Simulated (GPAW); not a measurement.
Consider HgSe (F-43m).

```xyz
2
Lattice="0.0000 3.0390 3.0390 3.0390 0.0000 3.0390 3.0390 3.0390 0.0000" Properties=species:S:1:pos:R:3 pbc="T T T"
Hg    0.0000    0.0000    0.0000
Se    4.5585    4.5585    4.5585
```

Absorber: atom 2, with 4 Hg at 2.63 Å (tetrahedral, site symmetry -43m). Method: GPAW, PBE, excited-electron core hole (neutral cell), 12-atom cell with 7.4 Å between holes, 4×4×4 k points, dipole transitions, Gaussian full width 2.33 eV up to 4 eV, rising linearly to 3.5 eV at 25 eV, without spin-orbit coupling.

Predict the near-edge structure at the Se K edge.

Main maxima up to 30 eV above the zero (height): 1.2 eV (1.45), 5.0 eV (1.47), 13.8 eV (1.19), 22.8 eV (1.07) and 29.4 eV (1.16). A K edge sees empty p states on the absorber. 

The Se K spectrum (energy from the lowest empty level; intensity scaled to a mean of 1 over the first 20 eV):

```tsv
E (eV)	intensity
-2.0	0.03
-1.5	0.11
-1.0	0.26
-0.5	0.52
0.0	0.87
0.5	1.21
1.0	1.42
1.5	1.43
2.0	1.29
2.5	1.13
3.0	1.06
3.5	1.13
4.0	1.27
4.5	1.41
5.0	1.47
5.5	1.44
6.0	1.35
6.5	1.25
7.0	1.15
7.5	1.04
8.0	0.90
8.5	0.74
9.0	0.59
9.5	0.50
10.0	0.49
10.5	0.54
11.0	0.64
11.5	0.77
12.0	0.91
12.5	1.02
13.0	1.12
13.5	1.17
14.0	1.18
14.5	1.15
15.0	1.07
15.5	0.97
16.0	0.88
16.5	0.80
17.0	0.75
17.5	0.73
18.0	0.73
18.5	0.75
19.0	0.78
19.5	0.82
20.0	0.88
20.5	0.93
21.0	0.98
21.5	1.03
22.0	1.05
22.5	1.07
23.0	1.07
23.5	1.06
24.0	1.05
24.5	1.05
25.0	1.04
25.5	1.04
26.0	1.05
26.5	1.06
27.0	1.08
27.5	1.10
28.0	1.13
28.5	1.15
29.0	1.16
29.5	1.16
30.0	1.16
30.5	1.15
31.0	1.14
31.5	1.12
32.0	1.10
```

The script folds with a Gaussian, whereas the core hole's own line is a Lorentzian, so the onset is too steep and the first peak too high. The unit cell's mesh shows no gap over 0.35 eV. That is right for a metallic compound; for a small-gap or correlated insulator it would be the fault of the functional or of the assumed magnetic order, and the hole would be screened too well. Lifetime broadening is put in by hand, and intensities beyond about 20 eV depend on it and on the partial waves. The structure is a published determination, not relaxed.

Wall times of the underlying runs (GPAW, PBE, HgSe, cutoff 430 eV), all on 4 MPI ranks of Arm Neoverse V2, shared host:

| run | atoms | k-mesh | spectrum's k-mesh | empty bands | core hole | wall time |
| --- | --- | --- | --- | --- | --- | --- |
| SCF | 2 | 7×7×7 | – | – | – | 5 s |
| core-level spectrum | 12 | 4×4×4 | 4×4×4 | 203 | XCH | 8.2 min |

[Banner, clock and machine lines of the logs are left out without a mark of their own.]

[Logs are printed without paths, hosts, clocks, repeated set-up lines and the standing remarks that a program may print on its own settings, such as how far it seeks lower states.]

[Hosts, paths, dates, database ids (printed as entryN), source tags and the programs' standing remarks are cut or masked in the printed files.]

[Lists of maxima count a maximum above −3 eV only where it reaches 4 % of the highest in the window and stands out from its surroundings by 2 % of it (1.5 % where it reaches 55 %); shoulders and weaker maxima are passed over, and of the rest the first, up to two pre-edge ones and the few strongest are named.]
